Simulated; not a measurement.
# ZnO (P6_3mc): H_O, q = +2, part 2 of 2

Aim: the structure, spin and electronic states of H_O in ZnO (P6_3mc) with charge +2. The model is a cell of 72 host atoms with 1 O taken out and 1 H put in.

Plane-wave PAW DFT, r2SCAN and HSE06; relaxation and single points of a defect supercell at fixed charge in a uniform background.

So far. Step 3 (Single point): The largest moments in the atoms' spheres: O23 0.04, O55 0.03, O71 0.03, O7 0.03, O15 0.03, O47 0.03 μB.

## Step 4: Relaxing the atoms, HSE06

Level of this step: plane-wave PAW DFT, HSE06; relaxation of all atoms of a supercell at fixed charge in a uniform background; PAW set soft_1.

A change of functional changes the forces, most of all where a carrier localises, so the structure is relaxed again under HSE06.

The sampling is now one point at (¼, ¼, ¼).

qp2_M1.hrelax/input.yaml

```yaml
crystal:
  checkpoint: "../qp2_M1.relax.run"
  host: checkpoint
total_charge: 2
basis:
  ecutwfc: 420
  xc_grid: 2
hamiltonian:
  xc: hse06
  pseudopotentials: { kind: paw, paw: { folder: soft_1 } }
kpoints:
  mp_grid: { grid: [1, 1, 1], shift: [0.25, 0.25, 0.25] }
magnetization:
  spin_polarized: true
  initial_magnetization: 1
  spin_locking: { lock_magnetization: hard }
scf:
  occupations: { method: fixed }
  max_iter: 60
output:
  forces: true
  charged_corrections:
    epsilon: [5.3, 5.3, 5.34]
    static_epsilon: [10.11, 10.11, 10.97]
    defect_position: [0.555556, 0.444444, 0.439946]
relax:
  f_tol: 0.03
  max_steps: 40
  escape_saddle: false
checkpoint:
  write: "../qp2_M1.hrelax.run"
  compress: false
  write_wavefunctions: true
  write_every: 100000
```

Command:

```sh
$ dft run input.yaml --threads 32 --pin off --max-ram 84787MiB --backend cuda --events-out ev --progress --plain --runs-dir out --max-vram 78GiB
```

Numbers of over 12 decimals in the logs are rounded to 6 here.

What it wrote:

```text
[...]
Warning: kpoints.mp_grid.shift: disabling space-group detection — at a shift other than 0 and half a step a hybrid functional's run that is held to the crystal's symmetry can end above its lowest state, and by default nothing tells of it, so the full k-mesh [...]
[...]
exact exchange: scf.exx.singularity resolves to wigner_seitz, which cuts the screened interaction at the faces of the exchange supercell's Wigner-Seitz cell, so that each pair interacts once, at the shortest of its separations (the periodic images that this [...]
[...]
davidson cushion auto → on  (no smearing: the cushion is to keep the highest requested band from converging to the state above it; pin scf.eigensolver.cushion to override)
[...]
Crystal: 72 atoms, lattice volume = 850.248 Å³
Basis set: ecut = 420 eV, 16571 PW (Γ), exchange–correlation on 144×144×144 points (8 copies of the dense FFT grid, shifted against one another)
[...]
Free energy (F): -139383.939173 eV
Frozen-core exchange: fock
[...]
Internal energy: -139383.939173 eV  (E = F + TS)
E sigma→0 (E₀):  -139383.939173 eV
Fermi energy:    5.624057 (↑ 5.596523, ↓ 5.624057) eV
[...]
--- Forces (eV/Å), atoms counted from 1 ---
  atom   1  Zn     0.00239722    -0.00092407     0.00116587
  atom   2  Zn    -0.00538984     0.00422305     0.00620034
  [... 4 atoms left out ...]
  [... 66 more lines of this table ...]
  max |Σ_I F_I| component: 9.47e-5 eV/Å
[...]
--- Band table (eV) ---
[...]
guard bands above this table: 36 of the run's 393 bands. The solve was not asked for them (output.publish_guard_bands: true or output.eigenvalues: true publishes all)
--- Relaxed structure (3 steps of the walk, 3 accepted, 0 SCFs on fresh bases) ---
  F+E_penalty+E_count = -139383.93917294 eV   max|allowed force component| = 1.320e-2 eV/Å
  atoms:
    - { symbol: Zn, position: [0.220623, 0.110368, 0.249716] }
    - { symbol: Zn, position: [0.110928, 0.222316, -0.000405] }
    [... 4 atoms left out ...]
  [... 66 more lines of this table ...]
[key lines of the parts left out:]
Magnetization: 1.0000 μB (321.0000 up, 320.0000 down)
```

Run time: 40 s. Hardware: 1 × NVIDIA GB200 with 32 threads of Arm Neoverse V2, shared host; peak memory 2.8 GiB.

Relaxation path:

| step | energy less that of the first step (eV) | largest force component (eV/Å) |
| --- | --- | --- |
| 1 | 0.0000 | 0.1023 |
| 2 | -0.0033 | 0.0410 |
| 3 | -0.0046 | 0.0132 |

The atoms that moved most (Å):

| atom | dx | dy | dz | length |
| --- | --- | --- | --- | --- |
| Zn33 | -0.001 | -0.001 | -0.018 | 0.018 |
| Zn30 | 0.002 | -0.015 | 0.004 | 0.015 |
| Zn38 | -0.011 | 0.008 | 0.003 | 0.014 |
| Zn62 | 0.012 | 0.006 | 0.003 | 0.014 |
| H35 | 0.009 | -0.007 | -0.003 | 0.012 |
| Zn37 | -0.001 | 0.000 | -0.006 | 0.006 |

The largest force component ends at 0.0132 eV/Å, within the tolerance of 0.03 eV/Å. The energy fell by 0.00 eV.

Neighbours of H35 at the end:

| atom | distance (Å) |
| --- | --- |
| Zn38 | 1.986 |
| Zn30 | 2.040 |
| Zn62 | 2.061 |
| Zn33 | 2.108 |
| O40 | 3.145 |
| O32 | 3.165 |
| O64 | 3.174 |
| O11 | 3.192 |
| O36 | 3.193 |
| O43 | 3.196 |
| O28 | 3.205 |
| O60 | 3.207 |
| O3 | 3.212 |
| O67 | 3.222 |
| O27 | 3.231 |
| O59 | 3.236 |

## Step 5: Levels and charges at this geometry

This run also reports how far each state near the gap is spread, and the spin density at the nuclei.

qp2_M1.hyb/input.yaml

```yaml
crystal:
  checkpoint: "../qp2_M1.hrelax.run"
  host: checkpoint
total_charge: 2
basis:
  ecutwfc: 420
  xc_grid: 2
hamiltonian:
  xc: hse06
  pseudopotentials: { kind: paw, paw: { folder: soft_1 } }
kpoints:
  mp_grid: { grid: [1, 1, 1], shift: [0.25, 0.25, 0.25] }
magnetization:
  spin_polarized: true
  initial_magnetization: 1
  spin_locking: { lock_magnetization: hard }
scf:
  occupations: { method: fixed }
  max_iter: 60
output:
  forces: true
  charged_corrections:
    epsilon: [5.3, 5.3, 5.34]
    static_epsilon: [10.11, 10.11, 10.97]
    defect_position: [0.555556, 0.444444, 0.439946]
  eigenvalues: true
  eigenstates: { localisation: true }
  efg: {}
checkpoint:
  read: "../qp2_M1.hrelax.run"
  write: "../qp2_M1.hyb.run"
  compress: false
  write_wavefunctions: false
  write_every: 100000
```

What it wrote:

```text
[...]
Crystal: 72 atoms, lattice volume = 850.248 Å³
Basis set: ecut = 420 eV, 16571 PW (Γ), exchange–correlation on 144×144×144 points (8 copies of the dense FFT grid, shifted against one another)
Bands: 393, of which v1, the nominal top of the filled ones, is band 321 counted from 1 (320 counted from 0)
Symmetry: 1 space group operations
k-points: 1
[...]
SCF 1 converged in 2 iterations: F = -139383.939173 eV  dr2 = 1.97e-9
[...]
hybrid outer 1: dexx = +1.669e-9 eV, tail = 5.73e-9 eV
[...]
SCF 2 converged in 6 iterations: F = -139383.939173 eV  dr2 = 3.00e-11
[...]
hybrid outer 2: dexx = +5.031e-9 eV, tail = 1.73e-9 eV, first dr2_mag = 9.83e-10 eV (risen), Δε = 9.79e-6 eV (about 1.81e-6 eV left of the loop's levels), ΔF = 3.11e-5 eV/Å (tail 2.50e-4)
[...]
SCF 3 converged in 2 iterations: F = -139383.939173 eV  dr2 = 9.47e-12
[...]
WARN: the filled states extend beyond the cell (their overlap across the Brillouin zone is 0.008, against 0 in a metal and nearly 1 for localised states). With one k-point a hybrid's gap, moments and forces can then be wrong. [...]
[...]
Magnetization: 1.0000 μB (321.0000 up, 320.0000 down)
Absolute magnetization: 1.3537 μB (∫|ρ↑−ρ↓|, with the PAW one-centre terms)
[...]
Per-site moments (μB) at R_I (Å): [(0.00664329, 0.809839), (0.012580, 0.811044), (0.012252, 0.797897), [... 6 left out ...]
Free energy (F): -139383.939173 eV
Frozen-core exchange: fock
[...]
Internal energy: -139383.939173 eV  (E = F + TS)
E sigma→0 (E₀):  -139383.939173 eV
Fermi energy:    5.624057 (↑ 5.596536, ↓ 5.624057) eV
[...]
--- Forces (eV/Å), atoms counted from 1 ---
  atom   1  Zn     0.00241036    -0.00091813     0.00118711
  atom   2  Zn    -0.00541493     0.00425568     0.00623894
  [... 4 atoms left out ...]
  [... 66 more lines of this table ...]
  max |Σ_I F_I| component: 2.56e-5 eV/Å
[...]
--- Band table (eV) ---
[...]
```

The job ended after 20 s (1 × NVIDIA GB200 with 32 threads; peak memory 3 GiB).

Under HSE06 at one point at (¼, ¼, ¼), the highest filled state is spin down, spread over 50 of 72 atoms, and the lowest empty one, 0.39 eV above it, is spin down, spread over 44 of 72 atoms.

The largest moments in the atoms' spheres: O23 0.06, O71 0.05, O7 0.05, O55 0.05, O47 0.04, O15 0.04 μB.

Contact couplings A = (2/3) μ0 ge μB gN μN ρs / (2S h), for each element's most abundant magnetic isotope:

| atom | isotope | distance from the centre (Å) | contact spin density (e/Å³) | A (MHz) |
| --- | --- | --- | --- | --- |
| Zn18 | 67Zn | 6.74 | -0.414 | -17.2 |
| Zn2 | 67Zn | 5.92 | -0.379 | -15.8 |
| Zn66 | 67Zn | 5.92 | -0.369 | -15.3 |
| Zn50 | 67Zn | 5.92 | -0.337 | -14.0 |
| Zn10 | 67Zn | 6.74 | -0.309 | -12.8 |

## Step 6: What came out

- charge: +2
- total moment: 1.00 μB, locked in the input
- energy gained in the first finished relaxation of this state as set up: 1.36 eV, from the randomly displaced start
- largest displacement from the ideal sites (HSE06): 0.10 Å, counted against the far atoms
- neighbours of H35 (HSE06): Zn 1.99, Zn 2.04, Zn 2.06, Zn 2.11, O 3.15, O 3.16, O 3.17, O 3.19, O 3.19, O 3.20, O 3.20, O 3.21, O 3.21, O 3.22 Å
- move of H35 off its site: 0.04 Å
- states at the filling edge (r2SCAN, 2×2×2 shifted mesh): highest filled above lowest empty
- largest moment in an atom's sphere (r2SCAN, 2×2×2 shifted mesh): 0.04 μB on O23, 7.6 Å from the centre
- highest filled state at the first k-point (HSE06, one point at (¼, ¼, ¼)): spin down, spread over 50 of 72 atoms
- lowest empty state at the first k-point (HSE06, one point at (¼, ¼, ¼)): 0.39 eV above it, spin down, spread over 44 of 72 atoms
- largest moment in an atom's sphere (HSE06, one point at (¼, ¼, ¼)): 0.06 μB on O23, 7.6 Å from the centre

**Reading.** At charge +2 the cell relaxes by 1.36 eV from its start (a figure that depends in part on that start) in its first finished relaxation; after the last one (HSE06) atoms stand up to 0.10 Å from the ideal sites; at the first k-point (HSE06, one point at (¼, ¼, ¼)) the highest filled state is spread over 50 of 72 atoms and the lowest empty one lies 0.39 eV above it. The energy fell by 1.359 eV from the randomly displaced start; against the sites as typed, Zn33 ends farthest off, by 0.08 Å. Under r2SCAN at a 2×2×2 shifted mesh, the highest filled level lies above the lowest empty one, over k-points or spin channels, which fixed occupations don't describe. Under r2SCAN at a 2×2×2 shifted mesh, the place-levels run that reads this state adds a band-filling term of -0.44 eV, which it does where it finds carriers beyond a band edge of the host. Under r2SCAN the spin or a carrier reads as spread out; as far as it is, those hyperfine couplings shrink as the cell grows and aren't those of a centre alone. Under HSE06, from the first step to the last the energy fell by 0.005 eV, and the largest move was 0.018 Å (Zn33). Under HSE06 the spin or a carrier reads as spread out; as far as it is, those hyperfine couplings shrink as the cell grows and aren't those of a centre alone. Keep in mind (HSE06 results): one k-point off the zone centre stands for the whole zone.

[Logs are printed without paths, hosts, clocks, repeated set-up lines and the standing remarks that a program may print on its own settings, such as how far it seeks lower states.]

[Hosts, paths, dates, database ids (printed as entryN), source tags and the programs' standing remarks are cut or masked in the printed files.]

[A defect's name tells the site on which it was built; relaxed atoms can leave that site.]

[For some hosts the program warned that the k-mesh of the response run may be too coarse for force constants and the static dielectric constant; such warnings are not shown here.]
